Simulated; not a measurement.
# KF (Fm-3m): H_i (bond centre, by F), q = 0

One charge state (0) of a hydrogen interstitial in KF (Fm-3m), run in a cell of 54 host atoms with 1 H put in.

Program: an electronic-structure code. Level of theory: plane-wave PAW DFT, PBEsol and HSE06; relaxation and single points of a defect supercell. Results are calculated unless marked as measured.

## (1) The structure

The cell holds 55 atoms: 27 K, 27 F and 1 H. Its edges and angles: a = 11.262 Å, b = 11.262 Å, c = 11.262 Å, α = 60.0°, β = 60.0°, γ = 60.0°. It derives from KF (space group Fm-3m). Nearest the centre at fractional (0.417, 0.583, 0.583): H55 at 0.00 Å, F28 at 1.33 Å, K35 at 1.33 Å, K29 at 2.97 Å, K33 at 2.97 Å, K47 at 2.97 Å, K51 at 2.97 Å, F16 at 2.97 Å.

As a file:

```xyz
55
Lattice="0.0000 7.9632 7.9632 7.9632 0.0000 7.9632 7.9632 7.9632 0.0000" Properties=species:S:1:pos:R:3 pbc="T T T"
K     0.0000    0.0000    0.0000
F     2.6544    2.6544    2.6544
K     2.6544    2.6544    0.0000
F     5.3088    5.3088    2.6544
K     5.3088    5.3088    0.0000
F     7.9632    7.9632    2.6544
K     2.6544    0.0000    2.6544
F     5.3088    2.6544    5.3088
K     5.3088    2.6544    2.6544
F     7.9632    5.3088    5.3088
K     7.9632    5.3088    2.6544
F    10.6177    7.9632    5.3088
K     5.3088    0.0000    5.3088
F     7.9632    2.6544    7.9632
K     7.9632    2.6544    5.3088
F    10.6177    5.3088    7.9632
K    10.6177    5.3088    5.3088
F    13.2721    7.9632    7.9632
K     0.0000    2.6544    2.6544
F     2.6544    5.3088    5.3088
K     2.6544    5.3088    2.6544
F     5.3088    7.9632    5.3088
K     5.3088    7.9632    2.6544
F     7.9632   10.6177    5.3088
K     2.6544    2.6544    5.3088
F     5.3088    5.3088    7.9632
K     5.3088    5.3088    5.3088
F     7.9632    7.9632    7.9632
K     7.9632    7.9632    5.3088
F    10.6177   10.6177    7.9632
K     5.3088    2.6544    7.9632
F     7.9632    5.3088   10.6177
K     7.9632    5.3088    7.9632
F    10.6177    7.9632   10.6177
K    10.6177    7.9632    7.9632
F    13.2721   10.6177   10.6177
K     0.0000    5.3088    5.3088
F     2.6544    7.9632    7.9632
K     2.6544    7.9632    5.3088
F     5.3088   10.6177    7.9632
K     5.3088   10.6177    5.3088
F     7.9632   13.2721    7.9632
K     2.6544    5.3088    7.9632
F     5.3088    7.9632   10.6177
K     5.3088    7.9632    7.9632
F     7.9632   10.6177   10.6177
K     7.9632   10.6177    7.9632
F    10.6177   13.2721   10.6177
K     5.3088    5.3088   10.6177
F     7.9632    7.9632   13.2721
K     7.9632    7.9632   10.6177
F    10.6177   10.6177   13.2721
K    10.6177   10.6177   10.6177
F    13.2721   13.2721   13.2721
H     9.2904    7.9632    7.9632
```

Known beforehand: the electronic dielectric constant, 2.02, and the static one, 6.21, from a response run on this crystal (DFPT, PBEsol) at that run's own cell.

The cell's shortest repeat is 11.3 Å.

Spin is on, and the cell's moment is fixed at 1 μB.

## (2) Relaxing the atoms, PBEsol

Each atom starts 0.05 Å or so off its site in a random direction: a symmetric start keeps its symmetry, and would miss off-centre moves and Jahn–Teller distortions. Forces are taken at one point at (¼, ¼, ¼). The electron count is odd, so at least one spin is unpaired; this run locks the moment at 1 μB.

Contents of q0_M1.relax/input.yaml:

```yaml
crystal:
  lattice:
    - [0.0, 2.6544134, 2.6544134]
    - [2.6544134, 0.0, 2.6544134]
    - [2.6544134, 2.6544134, 0.0]
  atoms:
    - { symbol: K, position: [0.0, 0.0, 0.0] }
    - { symbol: F, position: [0.5, 0.5, 0.5] }
  supercell: [3, 3, 3]
  defects:
    - { interstitial: { symbol: H, position: [0.416667, 0.583333, 0.583333] } }
basis:
  ecutwfc: 420
  xc_grid: 2
hamiltonian:
  xc: pbesol
  pseudopotentials: { kind: paw, paw: { folder: soft_1 }, xc_functional: pbe }
kpoints:
  mp_grid: { grid: [1, 1, 1], shift: [0.25, 0.25, 0.25] }
magnetization:
  spin_polarized: true
  initial_magnetization: 1
  spin_locking: { lock_magnetization: hard }
scf:
  occupations: { method: fixed }
  max_iter: 100
output:
  forces: true
  charged_corrections:
    epsilon: 2.02
    static_epsilon: 6.21
    defect_position: [0.416667, 0.583333, 0.583333]
relax:
  f_tol: 0.02
  max_steps: 60
  random_displacement: { amplitude: 0.05, seed: 2665 }
checkpoint:
  write: "../q0_M1.relax.run"
  compress: false
  write_wavefunctions: true
  write_every: 100000
```

The run is started by

```sh
> dft run input.yaml --threads 4 --pin off --max-ram 14131MiB --backend cpu --events-out ev --progress --plain --runs-dir out
```

Numbers of over 12 decimals in the logs are rounded to 6 here.

Log:

```text
[... repeated set-up lines and file paths are left out, and long positions are rounded to six places ...]
Engine: dft, aarch64-unknown-linux-gnu
Pseudopotentials: kind: paw
Pseudopotential: K, paw, valence charge 9, recommended cutoff 420 eV (normal), soft_1/K.paw
Pseudopotential: F, paw, valence charge 7, recommended cutoff 420 eV (normal), soft_1/F.paw
Pseudopotential: H, paw, valence charge 1, recommended cutoff 420 eV (normal), soft_1/H.paw
Functional definition: PBEsol
  exchange = pbesol_x
  correlation = pbesol_c
Crystal: 55 atoms, lattice volume = 1009.949 Å³
Basis set: ecut = 420 eV, 19795 PW (Γ), exchange–correlation on 160×160×160 points (8 copies of the dense FFT grid, shifted against one another)
Bands: 272, of which v1, the nominal top of the filled ones, is band 217 counted from 1 (216 counted from 0)
Symmetry: 1 space group operations
k-points: 1
Non-local potential: K, projectors of the file, l = 0: 3, l = 1: 2, l = 2: 2
Non-local potential: F, projectors of the file, l = 0: 2, l = 1: 2, l = 2: 1
Non-local potential: H, projectors of the file, l = 0: 2, l = 1: 1
PAW form: soft (Blöchl's): semilocal exchange-correlation on the pseudo side does not see the compensation charge
PAW frozen core: K, regenerated for the run's functional, and the local potential with it (the file was generated under x = pbe(κ = 0.804, μ = 0.219515), c = pbe(β = 0.066725))
PAW frozen core: F, regenerated for the run's functional, and the local potential with it (the file was generated under x = pbe(κ = 0.804, μ = 0.219515), c = pbe(β = 0.066725))
PAW one-centre angular grid: K, 110 points (default); XC on 64 Gauss nodes
PAW one-centre angular grid: F, 110 points (default); XC on 64 Gauss nodes
PAW one-centre angular grid: H, 110 points (default); XC on 64 Gauss nodes
Initial density: superposition of atomic densities (chi_scale 0.1, normalization cell, long waves kept (reshape's long-wave potential 0.06 eV rms))
Starting moments: Σ|m| = 1 μB on 55 of 55 sites
Initial wavefunctions: pseudopotential atomic-orbital guess
Functional: x = pbesol(κ = 0.804, μ = 0.123457), c = pbesol(β = 0.046)
SCF iter   1: F=—  HF=-62717.406197 eV  |F-HF|=—  |Δ(HF+E_count)|=         —  Δρ=1.07e-1 (↑1.07e-1 ↓1.07e-1)  dr2=4.01e2  dr2_m=8.11e-3  M=1.000 μB ∫|m|=1.001 μB  β_m=0.30  ethr=3.10e-3  ⟨swp⟩=6.0  Hψ=1748  notcnv=0  defer=108
preconditioner: auto → Resta (q_TF=auto, 2.369 Å⁻¹)  ε∞=3.2  [insulator: Δε(μ)=0.951 eV  Ē_g=15.226 eV  n_scr=258 (ndim 8)  ℏωp=22.7 eV  f_vac=0.000  ε∞_Penn≈3.2]
spin=Collinear: Resta preconditioning applied to the charge; magnetization (m = ρ↑ − ρ↓) channel mixes plain (no charge-response kernel on spin).
SCF iter   2: F=—  HF=-62631.443220 eV  |F-HF|=—  |Δ(HF+E_count)|=    8.60e1  Δρ=2.06e-2 (↑2.06e-2 ↓2.00e-2)  dr2=2.27e1  dr2_m=1.62e-1  M=1.000 μB ∫|m|=1.011 μB  β_m=0.32  ethr=3.10e-3  ⟨swp⟩=4.0  Hψ=1216  notcnv=0  defer=106
SCF iter   3: F=—  HF=-62626.508315 eV  |F-HF|=—  |Δ(HF+E_count)|=    4.93e0  Δρ=1.26e-2 (↑1.26e-2 ↓1.26e-2)  dr2=8.00e0  dr2_m=6.81e-2  M=1.000 μB ∫|m|=1.012 μB  β_m=0.59  ethr=3.10e-3  ⟨swp⟩=3.0  Hψ=1028  notcnv=0  defer=99
SCF iter   4: F=—  HF=-62624.825004 eV  |F-HF|=—  |Δ(HF+E_count)|=    1.68e0  Δρ=5.84e-3 (↑5.84e-3 ↓4.86e-3)  dr2=7.51e-1  dr2_m=2.04e-2  M=1.000 μB ∫|m|=1.030 μB  β_m=0.62  ethr=1.85e-3  ⟨swp⟩=2.5  Hψ=957  notcnv=0  defer=107
SCF iter   5: F=—  HF=-62624.886111 eV  |F-HF|=—  |Δ(HF+E_count)|=   6.11e-2  Δρ=2.33e-3 (↑2.31e-3 ↓2.33e-3)  dr2=1.55e-1  dr2_m=1.36e-4  M=1.000 μB ∫|m|=1.031 μB  β_m=0.65  ethr=1.73e-4  ⟨swp⟩=3.5  Hψ=1050  notcnv=0  defer=107
SCF iter   6: F=—  HF=-62624.953269 eV  |F-HF|=—  |Δ(HF+E_count)|=   6.72e-2  Δρ=4.74e-4 (↑4.74e-4 ↓4.37e-4)  dr2=1.07e-2  dr2_m=6.29e-5  M=1.000 μB ∫|m|=1.033 μB  β_m=0.82  ethr=3.58e-5  ⟨swp⟩=2.5  Hψ=964  notcnv=0  defer=107
SCF iter   7: F=—  HF=-62624.973146 eV  |F-HF|=—  |Δ(HF+E_count)|=   1.99e-2  Δρ=2.45e-4 (↑2.45e-4 ↓2.36e-4)  dr2=1.90e-3  dr2_m=9.01e-6  M=1.000 μB ∫|m|=1.033 μB  β_m=0.73  ethr=2.46e-6  ⟨swp⟩=3.5  Hψ=889  notcnv=0  defer=107
SCF iter   8: F=—  HF=-62624.974957 eV  |F-HF|=—  |Δ(HF+E_count)|=   1.81e-3  Δρ=1.08e-4 (↑1.08e-4 ↓1.05e-4)  dr2=4.12e-4  dr2_m=4.28e-7  M=1.000 μB ∫|m|=1.033 μB  β_m=0.67  ethr=4.38e-7  ⟨swp⟩=2.0  Hψ=921  notcnv=0  defer=107
SCF iter   9: F=—  HF=-62624.975166 eV  |F-HF|=—  |Δ(HF+E_count)|=   2.09e-4  Δρ=2.84e-5 (↑2.84e-5 ↓2.69e-5)  dr2=2.64e-5  dr2_m=4.37e-7  M=1.000 μB ∫|m|=1.032 μB  β_m=0.83  ethr=9.51e-8  ⟨swp⟩=2.0  Hψ=827  notcnv=0  defer=107
SCF iter  10: F=-62624.975208 eV  HF=-62624.975208 eV  |F-HF|=3.82e-8  |Δ(HF+E_count)|=   4.21e-5  Δρ=8.37e-6 (↑8.37e-6 ↓7.20e-6)  dr2=1.59e-6  dr2_m=5.59e-8  M=1.000 μB ∫|m|=1.032 μB  ethr=2.31e-9  ⟨swp⟩=4.0  Hψ=1549  notcnv=0
SCF 1 converged in 10 iterations: F = -62624.975208 eV  dr2 = 1.59e-6
  greatest PAW one-centre occupation: 0.989 electrons in one spin orbital (limit 2), on the K atom at site 34 (counted from 0), in its partial waves of l = 0
relax step   1: F+E_penalty+E_count = -62624.97520813 eV  Δ(F+E_penalty+E_count) = +0.000e0 eV  max|allowed force component| = 9.852e0 eV/Å  Δτ_max = 0.0000 Å  (10 SCF iters, dr2 threshold 1.00e-5 eV, accepted)
[... the SCF cycles and remarks between the steps are left out from here to the last step ...]
relax step   2: F+E_penalty+E_count = -62626.73561170 eV  Δ(F+E_penalty+E_count) = -1.760e0 eV  max|allowed force component| = 5.496e0 eV/Å  Δτ_max = 0.1905 Å  (7 SCF iters, dr2 threshold 1.00e-4 eV, accepted)
relax step   3: F+E_penalty+E_count = -62628.13497566 eV  Δ(F+E_penalty+E_count) = -1.399e0 eV  max|allowed force component| = 1.742e0 eV/Å  Δτ_max = 0.1948 Å  (6 SCF iters, dr2 threshold 1.00e-4 eV, accepted)
relax step   4: F+E_penalty+E_count = -62628.59950851 eV  Δ(F+E_penalty+E_count) = -4.645e-1 eV  max|allowed force component| = 4.403e-1 eV/Å  Δτ_max = 0.1949 Å  (6 SCF iters, dr2 threshold 1.00e-4 eV, accepted)
relax step   5: F+E_penalty+E_count = -62628.67750323 eV  Δ(F+E_penalty+E_count) = -7.799e-2 eV  max|allowed force component| = 1.675e-1 eV/Å  Δτ_max = 0.1352 Å  (7 SCF iters, dr2 threshold 1.24e-5 eV, accepted)
relax step   6: F+E_penalty+E_count = -62628.71686860 eV  Δ(F+E_penalty+E_count) = -3.937e-2 eV  max|allowed force component| = 9.116e-2 eV/Å  Δτ_max = 0.2000 Å  (8 SCF iters, dr2 threshold 1.79e-6 eV, accepted)
relax step   7: F+E_penalty+E_count = -62628.74484574 eV  Δ(F+E_penalty+E_count) = -2.798e-2 eV  max|allowed force component| = 9.439e-2 eV/Å  Δτ_max = 0.2000 Å  (8 SCF iters, dr2 threshold 1.20e-6 eV, accepted)
relax step   8: F+E_penalty+E_count = -62628.75684048 eV  Δ(F+E_penalty+E_count) = -1.199e-2 eV  max|allowed force component| = 1.235e-1 eV/Å  Δτ_max = 0.1221 Å  (7 SCF iters, dr2 threshold 2.64e-6 eV, accepted)
relax step   9: F+E_penalty+E_count = -62628.79814751 eV  Δ(F+E_penalty+E_count) = -4.131e-2 eV  max|allowed force component| = 8.542e-2 eV/Å  Δτ_max = 0.2000 Å  (7 SCF iters, dr2 threshold 1.52e-5 eV, accepted)
relax step  10: F+E_penalty+E_count = -62628.83686910 eV  Δ(F+E_penalty+E_count) = -3.872e-2 eV  max|allowed force component| = 7.794e-2 eV/Å  Δτ_max = 0.1963 Å  (7 SCF iters, dr2 threshold 3.49e-6 eV, accepted)
relax step  11: F+E_penalty+E_count = -62628.86480608 eV  Δ(F+E_penalty+E_count) = -2.794e-2 eV  max|allowed force component| = 5.216e-2 eV/Å  Δτ_max = 0.1950 Å  (8 SCF iters, dr2 threshold 2.91e-6 eV, accepted)
relax step  12: F+E_penalty+E_count = -62628.88456872 eV  Δ(F+E_penalty+E_count) = -1.976e-2 eV  max|allowed force component| = 5.473e-2 eV/Å  Δτ_max = 0.2000 Å  (8 SCF iters, dr2 threshold 1.22e-6 eV, accepted)
relax step  13: F+E_penalty+E_count = -62628.90170121 eV  Δ(F+E_penalty+E_count) = -1.713e-2 eV  max|allowed force component| = 4.288e-2 eV/Å  Δτ_max = 0.2000 Å  (8 SCF iters, dr2 threshold 1.34e-6 eV, accepted)
relax step  14: F+E_penalty+E_count = -62628.91295966 eV  Δ(F+E_penalty+E_count) = -1.126e-2 eV  max|allowed force component| = 6.460e-2 eV/Å  Δτ_max = 0.1984 Å  (8 SCF iters, dr2 threshold 1.13e-6 eV, accepted)
relax step  15: F+E_penalty+E_count = -62628.91338642 eV  Δ(F+E_penalty+E_count) = -4.268e-4 eV  max|allowed force component| = 6.796e-2 eV/Å  Δτ_max = 0.1950 Å  (8 SCF iters, dr2 threshold 2.56e-6 eV, accepted)
relax step  16: F+E_penalty+E_count = -62628.91943321 eV  Δ(F+E_penalty+E_count) = -6.047e-3 eV  max|allowed force component| = 5.348e-3 eV/Å  Δτ_max = 0.0767 Å  (7 SCF iters, dr2 threshold 4.62e-6 eV, accepted)
iter 1 solved again at ethr=8.04e-11 eV; its pass at ethr=3.10e-3 eV (dr2=3.48e-7 eV) is discarded
SCF iter   1: F=—  HF=-62628.919433 eV  |F-HF|=—  |Δ(HF+E_count)|=         —  Δρ=4.04e-6 (↑3.00e-6 ↓4.04e-6)  dr2=3.48e-7  dr2_m=2.90e-8  M=1.000 μB ∫|m|=1.038 μB  β_m=0.30  ethr=8.04e-11  ⟨swp⟩=1.0  Hψ=1320  notcnv=0  defer=100
SCF iter   2: F=—  HF=-62628.919433 eV  |F-HF|=—  |Δ(HF+E_count)|=   3.57e-8  Δρ=2.15e-6 (↑2.04e-6 ↓2.15e-6)  dr2=1.33e-7  dr2_m=1.67e-8  M=1.000 μB ∫|m|=1.038 μB  β_m=0.47  ethr=8.04e-11  ⟨swp⟩=2.0  Hψ=774  notcnv=0  defer=100
iter 3 did not close the SCF: its close was put off for a magnetic moment that had not settled (scf_convergence_deferred on its scf_iter line)
SCF iter   3: F=-62628.919433 eV  HF=-62628.919433 eV  |F-HF|=2.13e-8  |Δ(HF+E_count)|=   8.84e-8  Δρ=1.08e-6 (↑1.07e-6 ↓1.08e-6)  dr2=4.08e-8  dr2_m=4.49e-9  M=1.000 μB ∫|m|=1.038 μB  β_m=0.64  ethr=2.31e-11  ⟨swp⟩=3.0  Hψ=1146  notcnv=0
SCF iter   4: F=-62628.919433 eV  HF=-62628.919433 eV  |F-HF|=6.62e-10  |Δ(HF+E_count)|=   3.31e-8  Δρ=1.51e-7 (↑1.18e-7 ↓1.51e-7)  dr2=3.99e-10  dr2_m=4.19e-11  M=1.000 μB ∫|m|=1.038 μB  ethr=9.41e-12  ⟨swp⟩=1.0  Hψ=1475  notcnv=0
SCF 17 converged in 4 iterations: F = -62628.919433 eV  dr2 = 3.99e-10
relax step  17: F+E_penalty+E_count = -62628.91943338 eV  Δ(F+E_penalty+E_count) = -1.624e-7 eV  max|allowed force component| = 5.265e-3 eV/Å  Δτ_max = 0.0000 Å  (4 SCF iters, accepted)
NSCF: frozen V_eff on 1 k-points
the band table was solved once a step of the walk had ended and its energy, with any forces and stress, was formed, with the checks that follow a solve (2333 applications of the Hamiltonian). They found nothing against the state; [...]
SCF converged after 4 iterations
Magnetization: 1.0000 μB (217.0000 up, 216.0000 down)
Absolute magnetization: 1.0382 μB (∫|ρ↑−ρ↓|, with the PAW one-centre terms)
Spin contamination: 0.0016 ħ² per cell (⟨S²⟩ above its minimum at these occupations)
Per-site moments (μB) at R_I (Å): [(1.596893991133538e-5, 1.090399), (0.000166913, 1.079231), (1.1771388265344176e-5, 1.089993), [... 52 left out ...]
Free energy (F): -62628.919433 eV
Harris-Foulkes:  -62628.919433 eV  (|F-HF|=6.62e-10)
Internal energy: -62628.919433 eV  (E = F + TS)
E sigma→0 (E₀):  -62628.919433 eV
Fermi energy:    3.097265 (↑ 3.097265, ↓ 1.480017) eV
--- Per-component energies (eV) ---
  E_band       = -3319.629604
  E_kinetic    = 12249.629492
  E_local      = -29791.936162  (includes V_loc(G=0)·N_el)
  E_nonlocal   = 2724.790436
  E_hartree    = 10692.534402
  E_xc         = -5699.809510
  E_vxc        = -7129.019626  (∫ρ·V_xc dr)
  E_paw        = -25916.375891  (= ΣΔE_a)
  E_vpaw       = -2758.179305  (= ΣTr[D̂ρ^β])
  E_aug_tail   = 0.017918  (compensation charges beyond the density's cutoff)
  E_ewald      = -26891.828975
  E_core_change = 4.058855  (= ΣΔE_core)
  E_smearing   = -0.000000  (= −TS)
  E_closure    = -0.000000  (closes the sum)
  Σ components = -62628.919433   (vs F -62628.919433, Δ=0.00e0)
--- Forces (eV/Å), atoms counted from 1 ---
  atom   1  K     -0.00000048     0.00011524    -0.00011340
  atom   2  F      0.00026481     0.00057157     0.00051521
  [... 9 atoms left out ...]
  atom  12  F      0.00168211    -0.00117387    -0.00111751
  [... 15 atoms left out ...]
  atom  28  F     -0.00230392    -0.00142996     0.00081899
  atom  29  K     -0.00091684    -0.00085006    -0.00151892
  atom  30  F      0.00199504     0.00149363     0.00129342
  [... 2 atoms left out ...]
  atom  33  K      0.00011770     0.00106691    -0.00052010
  atom  34  F      0.00023833     0.00006613    -0.00038484
  atom  35  K      0.00328524    -0.00051925     0.00029940
  [... 11 atoms left out ...]
  atom  47  K     -0.00100986     0.00224120     0.00070430
  [... 3 atoms left out ...]
  atom  51  K      0.00003058     0.00049394    -0.00112004
  [... 3 atoms left out ...]
  atom  55  H     -0.00371881    -0.00490174     0.00526551
  max |Σ_I F_I| component: 7.54e-6 eV/Å
--- Band table (eV) ---
  k-point 0 ↑: bands = ["-24.3929", "-24.3491", "-24.3311", "-24.3308", [... 264 left out ...] "12.0509", "12.0511", "12.2403", "12.2405"]
  k-point 0 ↓: bands = ["-24.3914", "-24.3483", "-24.3301", "-24.3299", [... 264 left out ...] "12.0561", "12.0562", "12.2672", "12.2675"]
--- Relaxed structure (17 steps of the walk, 17 accepted, 0 SCFs on fresh bases) ---
  F+E_penalty+E_count = -62628.91943338 eV   max|allowed force component| = 5.265e-3 eV/Å
  atoms:
    - { symbol: K, position: [-0.000363, 0.002373, -0.002488] }
    - { symbol: F, position: [0.165440, 0.168190, 0.165309] }
    [... 9 atoms left out ...]
    - { symbol: F, position: [0.162425, 0.503809, 0.831768] }
    [... 15 atoms left out ...]
    - { symbol: F, position: [0.501217, 0.504067, 0.492712] }
    - { symbol: K, position: [0.330019, 0.332802, 0.660326] }
    - { symbol: F, position: [0.501156, 0.503818, 0.831757] }
    [... 2 atoms left out ...]
    - { symbol: K, position: [0.333022, 0.669512, 0.329892] }
    - { symbol: F, position: [0.500246, 0.837358, 0.495986] }
    - { symbol: K, position: [0.330171, 0.678568, 0.660265] }
    [... 11 atoms left out ...]
    - { symbol: K, position: [0.675944, 0.332850, 0.660314] }
    [... 3 atoms left out ...]
    - { symbol: K, position: [0.666753, 0.669527, 0.329873] }
    [... 3 atoms left out ...]
    - { symbol: H, position: [0.415996, 0.418482, 0.748569] }
```

Elapsed: 6 min, on 4 threads of Arm Neoverse V2, shared host; peak memory 3 GiB; 24 min of CPU time.

The steps of the relaxation:

```csv
step,energy less that of the first step (eV),largest force component (eV/Å)
1,0.0000,9.8524
2,-1.7604,5.4956
3,-3.1598,1.7419
4,-3.6243,0.4403
5,-3.7023,0.1675
6,-3.7417,0.0912
7,-3.7696,0.0944
8,-3.7816,0.1235
9,-3.8229,0.0854
10,-3.8617,0.0779
11,-3.8896,0.0522
12,-3.9094,0.0547
13,-3.9265,0.0429
14,-3.9378,0.0646
15,-3.9382,0.0680
16,-3.9442,0.0053
17,-3.9442,0.0053
```

The atoms that moved most (Å, from the sites as typed, ahead of the random displacement, the mean shift of all atoms taken out):

```csv
atom,dx,dy,dz,length
H55,0.007,1.312,-1.313,1.856
K35,0.048,-0.075,0.075,0.116
K29,-0.051,-0.076,-0.025,0.095
K47,-0.051,0.025,0.075,0.094
K25,0.055,0.031,-0.031,0.071
F28,-0.022,-0.047,0.047,0.070
F30,0.022,-0.002,0.045,0.050
F12,0.022,-0.045,0.002,0.050
```

The largest force component ends at 0.0053 eV/Å, within the tolerance of 0.02 eV/Å. The energy fell by 3.94 eV, counted from the randomly displaced start.

Neighbours of H55 at the end:

```csv
atom,distance (Å)
F24,2.330
F12,2.332
F30,2.333
F28,2.353
K25,2.380
K29,2.390
K47,2.390
K35,2.392
```

[end of part 1 of 2]

[Logs are printed without paths, hosts, clocks, repeated set-up lines and the standing remarks that a program may print on its own settings, such as how far it seeks lower states.]

[Hosts, paths, dates, database ids (printed as entryN), source tags and the programs' standing remarks are cut or masked in the printed files.]

[A defect's name tells the site on which it was built; relaxed atoms can leave that site.]

[For some hosts the program warned that the k-mesh of the response run may be too coarse for force constants and the static dielectric constant; such warnings are not shown here.]
